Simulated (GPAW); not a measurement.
# S K-edge XANES of K2S (Fm-3m), part 2 of 3

What does one-electron theory with a core hole give for the S K edge of K2S (Fm-3m)?

GPAW 26.7.0; X-ray absorption from dipole matrix elements to empty bands, plane-wave PAW LDA.

So far. Step 2 (Ground state of the crystal): The mesh shows a gap of 2.12 eV, so the hole is first treated in a charged cell, without the excited electron. Step 3 (Spectrum without a core hole, S atom 3): Main maxima below 24 eV (height): 1.7 eV (1.01), 3.6 eV (1.43), 7.5 eV (2.73), 9.9 eV (0.95), 11.8 eV (0.96) and 19.3 eV (1.26). A K edge sees empty p states on the absorber.

### Step 5. Spectrum with FCH, S atom 3

The holes are 7.4 Å apart. In GPAW the data set carries the hole's charge, so charge=0 means a charged cell and charge=-1 a neutral one. The excited electron is left out and a uniform background balances the charge. After the field has converged, empty bands are computed with the density fixed and the dipole matrix elements are summed.

xas.py reads:

```python
import numpy as np
from ase import Atoms
from ase.parallel import parprint, paropen
from gpaw import GPAW, PW, FermiDirac, Mixer, MixerDif, setup_paths
from gpaw.test import gen
setup_paths.insert(0, '.')
gen('S', name='fch1s', xcname='LDA', corehole=(1, 0, 1), write_xml=True)
from gpaw.mpi import world
world.barrier()

atoms = Atoms('K8S4',
    cell=[[-7.391, 0, 0],
     [0, 0, 7.391],
     [0, 7.391, 0]],
    scaled_positions=[[0.25, 0.75, 0.75],
     [0.25, 0.25, 0.25],
     [0.75, 0.75, 0.25],
     [0.75, 0.25, 0.75],
     [0.75, 0.25, 0.25],
     [0.75, 0.75, 0.75],
     [0.25, 0.25, 0.75],
     [0.25, 0.75, 0.25],
     [0, 0, 0],
     [0, 0.5, 0.5],
     [0.5, 0, 0.5],
     [0.5, 0.5, 0]],
    pbc=True)
atoms.calc = calc = GPAW(legacy_gpaw=True, mode=PW(430), xc='LDA', setups={8: 'fch1s'},
    kpts={'size': (3, 3, 3), 'gamma': True}, occupations=FermiDirac(0.02),
    charge=0, mixer=Mixer(0.1, 5, 50), maxiter=150,
    convergence={'density': 0.0001}, txt='scf.txt')
energy = atoms.get_potential_energy() + calc.get_reference_energy()
ef = calc.get_fermi_level()
out = dict(energy=energy, fermi=ef, forces=atoms.get_forces().tolist())
parprint(f'all-electron energy {energy:.4f} eV, Fermi level {ef:.4f} eV')
ev = np.array([[calc.get_eigenvalues(k, s) for k in range(len(calc.get_ibz_k_points()))] for s in range(calc.get_number_of_spins())])
out['homo'], out['lumo'], out['counts'] = ev[ev < ef].max(), ev[ev > ef].min(), sorted(set((ev < ef).sum((0, 2)).tolist()))
out['filled'] = (ev[:, 0] < ef).sum(1).tolist()

from ase.units import Ha
from gpaw.xas import dipole_matrix_elements
nb = int(calc.get_number_of_electrons() / 2) + 242
top, nb = nb, nb + 8 + nb // 12
nscf = calc.fixed_density(kpts={'size': (3, 3, 3), 'gamma': True}, nbands=nb,
    convergence={'bands': top, 'eigenstates': 1e-5}, maxiter=60, txt='nscf.txt')
cell = atoms.cell.array
ops = [cell.T @ U.T @ np.linalg.inv(cell.T) for U in nscf.wfs.kd.symmetry.op_scc]
filled = [48]  # bands filled in the ground state, by spin
E = np.arange(-6, 34, 0.1)
fwhm = np.interp(E, [4, 25], [0.9, 3.5])
Y, X, zero, highest = 0, 0, 1e9, 1e9
for spin in range(nscf.get_number_of_spins()):
    wfs = nscf.wfs
    A = dipole_matrix_elements(wfs.setups[8])
    eps = np.zeros((wfs.kd.nibzkpts, nb))
    d = np.zeros((3, A.shape[1], wfs.kd.nibzkpts, nb), complex)
    for kpt in wfs.kpt_u:
        if kpt.s == spin and 8 in kpt.P_ani:
            eps[kpt.k] = kpt.eps_n * Ha
            d[:, :, kpt.k] = (kpt.weight * wfs.nspins / 2) ** 0.5 * np.inner(A, kpt.P_ani[8])
    world.sum(eps)
    world.sum(d)
    T = np.einsum('amkn,bmkn->abkn', d, d.conj()).real
    T = sum(np.einsum('ai,ijkn,bj->abkn', R, T, R) for R in ops) / len(ops)
    empty = np.ones_like(eps, bool) & (np.arange(nb) >= filled[spin])
    zero, highest = min(zero, eps[empty].min()), min(highest, eps[:, top - 1].min())
    lines = [(eps, T, empty)] if spin == 0 else lines + [(eps, T, empty)]
for eps, T, empty in lines:
    f = np.einsum('aakn->akn', T).reshape(3, -1)
    x = eps.ravel() - zero
    w = np.interp(x, E, fwhm) / 2.35482
    g = np.exp(-0.5 * ((E[:, None] - x) / w) ** 2) / (w * (2 * np.pi) ** 0.5)
    Y = Y + (f * empty.ravel()) @ g.T
    X = X + (f * ~empty.ravel()) @ g.T
out.update(E=E.round(2).tolist(), xas=Y.tolist(), xes=X.tolist(), zero=zero, valid=highest - zero, nk=len(eps), nb=nb)
for i in range(0, len(E), 10):
    parprint(f'{E[i]:7.2f}', *(f'{v:10.3e}' for v in Y[:, i]))
import json
with paropen('out.json', 'w') as f:
    json.dump(out, f)
```

On the command line:

```sh
$ OMP_NUM_THREADS=1 mpirun -n 4 gpaw python xas.py
```

Numbers of over 12 decimals in the logs are rounded to 6 here.

The program printed:

```text
Input parameters:
  convergence: {density: 0.0001}
  kpts: {gamma: True,
         size: (3, 3, 3)}
  maxiter: 150
  mixer: {backend: pulay,
          beta: 0.1,
          method: separate,
          nmaxold: 5,
          weight: 50}
  mode: {ecut: 430.0,
         name: pw}
  occupations: {fixmagmom: False,
                name: fermi-dirac,
                width: 0.02}
  setups: {8: fch1s}

Initialize ...

[... PAW data sets ...]

Reference energy: -171538.665791  # eV

Spin-paired calculation

[... convergence settings ...]
Symmetries present (total): 48
  [... symmetry matrices ...]

27 k-points: 3 x 3 x 3 Monkhorst-Pack grid
4 k-points in the irreducible part of the Brillouin zone
       k-points in crystal coordinates                weights
   0:     0.00000000    0.00000000    0.00000000          1/27
   1:     0.33333333    0.00000000    0.00000000          6/27
   2:     0.33333333    0.33333333    0.00000000         12/27
   3:     0.33333333    0.33333333    0.33333333          8/27

Wave functions: Plane wave expansion
  Cutoff energy: 430.000 eV
  Number of coefficients (min, max): 8156, 8217
  Pulay-stress correction: 0.000000 eV/Ang^3 (de/decut=0.000000)
  Using FFTW library
  Wavefunction extrapolation:
    Improved wavefunction reuse through dual PAW basis

Occupation numbers: Fermi-Dirac:
  width: 0.0200  # eV

Eigensolver
   Davidson(niter=2)

Densities:
  Coarse grid: 36*36*36 grid
  Fine grid: 72*72*72 grid
  Total Charge: 1.000000

Density mixing:
  Method: separate
  Backend: pulay
  Linear mixing parameter: 0.1
  old densities: 5
  Width of damping distribution: 1.1
  Damping of long wavelength oscillations: 50

[... Hamiltonian set-up ...]
Number of atoms: 12
Number of atomic orbitals: 56
Number of bands in calculation: 56
Number of valence electrons: 96
Bands to converge: occupied

... initialized

Initializing position-dependent things.

Density initialized from atomic densities
Creating initial wave functions:
  56 bands from LCAO basis set

           K       K

        K        K
                       S
           K       K

            S
        K        K
              S

                    S

Atomic positions and initial magnetic moments

Positions:
   0 K     -1.847750    5.543250    5.543250    ( 0.0000,  0.0000,  0.0000)
   1 K     -1.847750    1.847750    1.847750    ( 0.0000,  0.0000,  0.0000)
   2 K     -5.543250    1.847750    5.543250    ( 0.0000,  0.0000,  0.0000)
   3 K     -5.543250    5.543250    1.847750    ( 0.0000,  0.0000,  0.0000)
   4 K     -5.543250    1.847750    1.847750    ( 0.0000,  0.0000,  0.0000)
   5 K     -5.543250    5.543250    5.543250    ( 0.0000,  0.0000,  0.0000)
   6 K     -1.847750    5.543250    1.847750    ( 0.0000,  0.0000,  0.0000)
   7 K     -1.847750    1.847750    5.543250    ( 0.0000,  0.0000,  0.0000)
   8 S      0.000000    0.000000    0.000000    ( 0.0000,  0.0000,  0.0000)
   9 S      0.000000    3.695500    3.695500    ( 0.0000,  0.0000,  0.0000)
  10 S     -3.695500    3.695500    0.000000    ( 0.0000,  0.0000,  0.0000)
  11 S     -3.695500    0.000000    3.695500    ( 0.0000,  0.0000,  0.0000)

Unit cell:
           periodic     x           y           z      points  spacing
  1. axis:    yes   -7.391000    0.000000    0.000000    36     0.2053
  2. axis:    yes    0.000000    0.000000    7.391000    36     0.2053
  3. axis:    yes    0.000000    7.391000    0.000000    36     0.2053

  Lengths:   7.391000   7.391000   7.391000
  Angles:   90.000000  90.000000  90.000000

Effective grid spacing dv^(1/3) = 0.2053

iter:   1   -67.880502
iter:   2   -64.325435   -1.50  -1.05
iter:   3   -58.961113   -0.90  -1.13
iter:   4   -58.701871   -1.89  -1.37
iter:   5   -58.505007   -1.85  -1.47
iter:   6   -58.529406   -2.09  -1.89
iter:   7   -58.417293   -2.41  -1.90
iter:   8   -58.416707   -4.15  -2.52
iter:   9   -58.415869c  -4.19  -2.59
iter:  10   -58.414998c  -4.06  -2.77
iter:  11   -58.414874c  -5.87  -3.39
iter:  12   -58.414875c  -6.16  -3.42
iter:  13   -58.414995c  -5.37  -3.50
iter:  14   -58.414862c  -5.37  -3.51
iter:  15   -58.414864c  -7.10  -4.31c
iter:  16   -58.414862c  -7.25  -4.33c
iter:  17   -58.414861c  -7.55c -4.64c

Converged after 17 iterations.

Dipole moment: (0.000000, -0.000000, -0.000000) |e|*Ang

Energy contributions relative to reference atoms: (reference = -171538.665791)

Kinetic:         -9.837898
Potential:       +2.976331
External:        +0.000000
XC:             -46.373595
Entropy (-ST):   -0.000000
Local:           -5.179699
SIC:             +0.000000
--------------------------
Free energy:    -58.414861
Extrapolated:   -58.414861

Showing only first 2 kpts
 Kpt  Band  Eigenvalues  Occupancy
  0    46      1.41395    2.00000
  0    47      1.41395    2.00000
  0    48      3.24218    0.00000
  0    49      4.81000    0.00000

  1    46      1.34552    2.00000
  1    47      1.39957    2.00000
  1    48      3.93254    0.00000
[...]
Fermi level: 2.08866

Gap: 1.828 eV
Transition (v -> c):
  (s=0, k=0, n=47, [0.00, 0.00, 0.00]) -> (s=0, k=0, n=48, [0.00, 0.00, 0.00])
No difference between direct/indirect transitions

Forces in eV/Ang:
  0 K    -0.16237   -0.16237   -0.16237
  1 K    -0.16237    0.16237    0.16237
  2 K     0.16237    0.16237   -0.16237
  3 K     0.16237   -0.16237    0.16237
  4 K     0.16237    0.16237    0.16237
  5 K     0.16237   -0.16237   -0.16237
  6 K    -0.16237   -0.16237    0.16237
  7 K    -0.16237    0.16237   -0.16237
  8 S    -0.00000    0.00000    0.00000
  9 S    -0.00000    0.00000    0.00000
 10 S    -0.00000    0.00000    0.00000
 11 S     0.00000    0.00000   -0.00000
Scalar-relativistic atomic LDA calculation for S (Sulfur, Z=16)
Core hole in 1s state (1s occupation: 1.0)
450 radial gridpoints.
|------------------------------------------------|
|------------------------------------------------|
[... the atom generator's iteration count ...]

Energy contributions:
-------------------------
Kinetic:     +307.027779
XC:           -20.036781
Potential:   -593.463960
-------------------------
Total:       -306.472962

state      eigenvalue         ekin         rmax
-----------------------------------------------
1s^1.0 :   -94.587655   125.271961        0.063
2s^2.0 :    -9.346963    20.537295        0.374
2p^6.0 :    -7.528664    20.376522        0.303
3s^2.0 :    -1.141348     3.532854        1.290
3p^4.0 :    -0.722112     2.839097        1.384
-----------------------------------------------
(units: Bohr and Hartree)

Generating PAW setup
Kinetic energy of the core from tauc = 289.375410
Cutoffs:
rc(s)=1.840
rc(p)=1.850
rc(d)=1.700
rc(vbar)=1.720
rc(comp)=1.430
rc(nct)=1.850

Kinetic energy of the core states: 288.605682
Charge: 1.0
Core electrons: 9.0
Valence electrons: 6.0
Pseudo-core charge: 0.024693
Shape function alpha=4.890
Pseudo-electron charge 6.344591
state    eigenvalue         norm
--------------------------------
3s(2) :    -1.141348     1.235204
*s    :    -0.141348
3p(4) :    -0.722112     0.962372
*p    :     0.277888
*d    :     0.000000
--------------------------------

Diagonalizing with gridspacing h=0.050

state   all-electron     PAW
-------------------------------
3s:      -1.141348    -1.142157
3p:      -0.722112    -0.722797
*d:                   -0.153507
*f:                   -0.016109
-------------------------------
all-electron energy -171597.0807 eV, Fermi level 2.0887 eV
[...]
31.00  1.798e-06  1.798e-06  1.798e-06
  32.00  1.662e-06  1.662e-06  1.662e-06
  33.00  1.688e-06  1.688e-06  1.688e-06
```

The job ended after 96 s (4 MPI ranks of Arm Neoverse V2, shared host; peak memory 0.48 GiB; 6.4 min of CPU time).

The S K spectrum, S atom 3, full core hole (charged cell) (energy from the lowest empty level; intensity scaled to a mean of 1 over the first 20 eV):

```
E (eV)  intensity
  -2.0       0.00
  -1.0       0.00
   0.0       0.01
   1.0       0.37
   2.0       0.59
   3.0       1.38
   4.0       1.20
   5.0       1.26
   6.0       1.80
   7.0       2.22
   8.0       1.09
   9.0       0.55
  10.0       0.68
  11.0       0.68
  12.0       0.82
  13.0       0.61
  14.0       0.64
  15.0       0.73
  16.0       0.87
  17.0       1.09
  18.0       1.32
  19.0       1.36
  20.0       1.20
  21.0       1.02
  22.0       0.96
  23.0       0.97
  24.0       0.94
  25.0       0.90
  26.0       0.91
  27.0       0.95
  28.0       0.95
  29.0       0.89
  30.0       0.81
  31.0       0.73
```

Main maxima below 24 eV (height): 1.6 eV (0.75), 3.5 eV (1.92), 6.9 eV (2.24), 9.8 eV (0.68), 11.9 eV (0.82) and 18.7 eV (1.37). 

The hole costs E(hole) − E(ground) = 2469.50 eV, and the lowest empty level of the hole cell on the spectrum's mesh lies at 3.24 eV, which puts the zero at 2472.75 eV. One term is added: -16.82 eV, since the hole is spin-paired here and a spin-polarised one costs that much less in the free atom (computed apart). The photon energy is then 2455.93 eV. The functional and the charged cell's background leave an error in such absolute values: in the free atom LDA prices this hole 9.1 eV below PBE (computed apart), and PBE is itself good to a few eV.

### Step 6. Excitation energy, S atom 3

With the excited electron kept in the cell the system stays neutral, and the energy difference is an excitation energy by itself. In a small cell that electron takes up a good share of the lowest empty band, or all of one, which shifts the value from the true onset.

Changed against the first core-hole run: core hole to XCH, with the smearing that suits a partly filled band.

scf.py reads:

```python
import numpy as np
from ase import Atoms
from ase.parallel import parprint, paropen
from gpaw import GPAW, PW, FermiDirac, Mixer, MixerDif, setup_paths
from gpaw.test import gen
setup_paths.insert(0, '.')
gen('S', name='fch1s', xcname='LDA', corehole=(1, 0, 1), write_xml=True)
from gpaw.mpi import world
world.barrier()

atoms = Atoms('K8S4',
    cell=[[-7.391, 0, 0],
     [0, 0, 7.391],
     [0, 7.391, 0]],
    scaled_positions=[[0.25, 0.75, 0.75],
     [0.25, 0.25, 0.25],
     [0.75, 0.75, 0.25],
     [0.75, 0.25, 0.75],
     [0.75, 0.25, 0.25],
     [0.75, 0.75, 0.75],
     [0.25, 0.25, 0.75],
     [0.25, 0.75, 0.25],
     [0, 0, 0],
     [0, 0.5, 0.5],
     [0.5, 0, 0.5],
     [0.5, 0.5, 0]],
    pbc=True)
atoms.calc = calc = GPAW(legacy_gpaw=True, mode=PW(430), xc='LDA', setups={8: 'fch1s'},
    kpts={'size': (3, 3, 3), 'gamma': True}, occupations=FermiDirac(0.04),
    charge=-1, mixer=Mixer(0.1, 5, 50), maxiter=150,
    convergence={'density': 0.0001}, txt='scf.txt')
energy = atoms.get_potential_energy() + calc.get_reference_energy()
ef = calc.get_fermi_level()
out = dict(energy=energy, fermi=ef, forces=atoms.get_forces().tolist())
parprint(f'all-electron energy {energy:.4f} eV, Fermi level {ef:.4f} eV')
ev = np.array([[calc.get_eigenvalues(k, s) for k in range(len(calc.get_ibz_k_points()))] for s in range(calc.get_number_of_spins())])
out['homo'], out['lumo'], out['counts'] = ev[ev < ef].max(), ev[ev > ef].min(), sorted(set((ev < ef).sum((0, 2)).tolist()))
out['filled'] = (ev[:, 0] < ef).sum(1).tolist()
import json
with paropen('out.json', 'w') as f:
    json.dump(out, f)
```

On the command line:

```sh
$ OMP_NUM_THREADS=1 mpirun -n 4 gpaw python scf.py
```

The program printed:

```text
Input parameters:
  charge: -1
  convergence: {density: 0.0001}
  kpts: {gamma: True,
         size: (3, 3, 3)}
  maxiter: 150
  mixer: {backend: pulay,
          beta: 0.1,
          method: separate,
          nmaxold: 5,
          weight: 50}
  mode: {ecut: 430.0,
         name: pw}
  occupations: {fixmagmom: False,
                name: fermi-dirac,
                width: 0.04}
  setups: {8: fch1s}

Initialize ...

[...]
3s(2) :    -1.141348     1.235204
*s    :    -0.141348
3p(4) :    -0.722112     0.962372
*p    :     0.277888
*d    :     0.000000
--------------------------------

Diagonalizing with gridspacing h=0.050

state   all-electron     PAW
-------------------------------
3s:      -1.141348    -1.142157
3p:      -0.722112    -0.722797
*d:                   -0.153507
*f:                   -0.016109
-------------------------------
all-electron energy -171593.0977 eV, Fermi level 4.2012 eV
[key lines of the parts left out:]
Converged after 18 iterations.
Dipole moment: (0.000000, -0.000000, -0.000000) |e|*Ang
Free energy:    -54.444437
Fermi level: 4.20124
```

Wall time 15 s (4 MPI ranks); peak memory 0.28 GiB; 58 s of CPU time.

The total-energy difference is 2473.49 eV. With the free-atom term of -16.82 eV for this edge, the photon energy is 2456.67 eV.

### Step 7. Spectrum with HCH, S atom 3

The holes are 7.4 Å apart. The data set carries half a charge, which charge=0 leaves uncompensated but for the background. Half a hole is Slater's transition state, a compromise that weakens the attraction. After the field has converged, empty bands are computed with the density fixed and the dipole matrix elements are summed.

Changed against the first core-hole run: core hole from full to half.

xas.py, as its differences from that of step 5:

```diff
@@ -6,3 +6,3 @@
 setup_paths.insert(0, '.')
-gen('S', name='fch1s', xcname='LDA', corehole=(1, 0, 1), write_xml=True)
+gen('S', name='hch1s', xcname='LDA', corehole=(1, 0, 0.5), write_xml=True)
 from gpaw.mpi import world
@@ -27,3 +27,3 @@
     pbc=True)
-atoms.calc = calc = GPAW(legacy_gpaw=True, mode=PW(430), xc='LDA', setups={8: 'fch1s'},
+atoms.calc = calc = GPAW(legacy_gpaw=True, mode=PW(430), xc='LDA', setups={8: 'hch1s'},
     kpts={'size': (3, 3, 3), 'gamma': True}, occupations=FermiDirac(0.02),
```

On the command line:

```sh
$ OMP_NUM_THREADS=1 mpirun -n 4 gpaw python xas.py
```

The program printed:

```text
Input parameters:
  convergence: {density: 0.0001}
  kpts: {gamma: True,
         size: (3, 3, 3)}
  maxiter: 150
  mixer: {backend: pulay,
          beta: 0.1,
          method: separate,
          nmaxold: 5,
          weight: 50}
  mode: {ecut: 430.0,
         name: pw}
  occupations: {fixmagmom: False,
                name: fermi-dirac,
                width: 0.02}
  setups: {8: hch1s}

Initialize ...

[...]
*p    :     0.525881
*d    :     0.000000
--------------------------------

Diagonalizing with gridspacing h=0.050

state   all-electron     PAW
-------------------------------
3s:      -0.872749    -0.873465
3p:      -0.474119    -0.474660
*d:                   -0.023368
*f:                    0.031416
-------------------------------
all-electron energy -172852.6235 eV, Fermi level 1.9784 eV
[...]
32.00  1.802e-06  1.802e-06  1.802e-06
  33.00  1.758e-06  1.758e-06  1.758e-06
[key lines of the parts left out:]
Converged after 17 iterations.
Dipole moment: (0.000000, -0.000000, -0.000000) |e|*Ang
Free energy:    -49.279757
Fermi level: 1.97842
```

The job ended after 96 s (4 MPI ranks; peak memory 0.48 GiB; 6.4 min of CPU time).

```
E (eV)  first run  this run
  -2.0       0.00      0.00
  -1.0       0.00      0.00
   0.0       0.01      0.01
   1.0       0.37      0.41
   2.0       0.59      0.59
   3.0       1.38      1.11
   4.0       1.20      1.26
   5.0       1.26      1.19
   6.0       1.80      1.50
   7.0       2.22      2.48
   8.0       1.09      1.57
   9.0       0.55      0.70
  10.0       0.68      0.80
  11.0       0.68      0.76
  12.0       0.82      0.87
  13.0       0.61      0.62
  14.0       0.64      0.60
  15.0       0.73      0.66
  16.0       0.87      0.77
  17.0       1.09      0.95
  18.0       1.32      1.19
  19.0       1.36      1.33
  20.0       1.20      1.23
  21.0       1.02      1.04
  22.0       0.96      0.96
  23.0       0.97      0.98
  24.0       0.94      0.97
  25.0       0.90      0.92
  26.0       0.91      0.90
  27.0       0.95      0.95
  28.0       0.95      0.97
  29.0       0.89      0.93
  30.0       0.81      0.85
  31.0       0.73      0.74
```

Against the first run the r.m.s. difference is 15 %. The highest intensity below 16 eV goes from 6.9 eV (2.24) to 7.2 eV (2.55).

### Step 8. Supercell without a hole, the energy reference

The cutoff changes for the next run, so it gets a reference energy of its own.

scf.py, as its differences from that of step 6:

```diff
@@ -6,3 +6,3 @@
 setup_paths.insert(0, '.')
-gen('S', name='fch1s', xcname='LDA', corehole=(1, 0, 1), write_xml=True)
+gen('S', name='nch1s', xcname='LDA', corehole=(1, 0, 0), write_xml=True)
 from gpaw.mpi import world
@@ -27,5 +27,5 @@
     pbc=True)
-atoms.calc = calc = GPAW(legacy_gpaw=True, mode=PW(430), xc='LDA', setups={8: 'fch1s'},
-    kpts={'size': (3, 3, 3), 'gamma': True}, occupations=FermiDirac(0.04),
-    charge=-1, mixer=Mixer(0.1, 5, 50), maxiter=150,
+atoms.calc = calc = GPAW(legacy_gpaw=True, mode=PW(300), xc='LDA', setups={8: 'nch1s'},
+    kpts={'size': (3, 3, 3), 'gamma': True}, occupations=FermiDirac(0.02),
+    charge=0, mixer=Mixer(0.1, 5, 50), maxiter=150,
     convergence={'density': 0.0001}, txt='scf.txt')
```

On the command line:

```sh
$ OMP_NUM_THREADS=1 mpirun -n 4 gpaw python scf.py
```

The program printed:

```text
Input parameters:
  convergence: {density: 0.0001}
  kpts: {gamma: True,
         size: (3, 3, 3)}
  maxiter: 150
  mixer: {backend: pulay,
          beta: 0.1,
          method: separate,
          nmaxold: 5,
          weight: 50}
  mode: {ecut: 300.0,
         name: pw}
  occupations: {fixmagmom: False,
                name: fermi-dirac,
                width: 0.02}
  setups: {8: nch1s}

Initialize ...

[...]
3s(2) :    -0.634959     1.191395
*s    :     0.365041
3p(4) :    -0.261139     0.997058
*p    :     0.738861
*d    :     0.000000
--------------------------------

Diagonalizing with gridspacing h=0.050

state   all-electron     PAW
-------------------------------
3s:      -0.634959    -0.635587
3p:      -0.261139    -0.261554
*d:                    0.043150
*f:                    0.074695
-------------------------------
all-electron energy -174064.3671 eV, Fermi level 1.6868 eV
[key lines of the parts left out:]
Converged after 14 iterations.
Dipole moment: (0.000000, -0.000000, -0.000000) |e|*Ang
Free energy:    -40.671414
Fermi level: 1.68676
```

Elapsed: 8 s, on 4 MPI ranks; peak memory 0.23 GiB.

Reference energy: -174064.367 eV with the cores included.

(Part 2 of 3 ends here.)

[Banner, clock and machine lines of the logs are left out without a mark of their own.]

[Logs are printed without paths, hosts, clocks, repeated set-up lines and the standing remarks that a program may print on its own settings, such as how far it seeks lower states.]

[Hosts, paths, dates, database ids (printed as entryN), source tags and the programs' standing remarks are cut or masked in the printed files.]

[Lists of maxima count a maximum above −3 eV only where it reaches 4 % of the highest in the window and stands out from its surroundings by 2 % of it (1.5 % where it reaches 55 %); shoulders and weaker maxima are passed over, and of the rest the first, up to two pre-edge ones and the few strongest are named.]
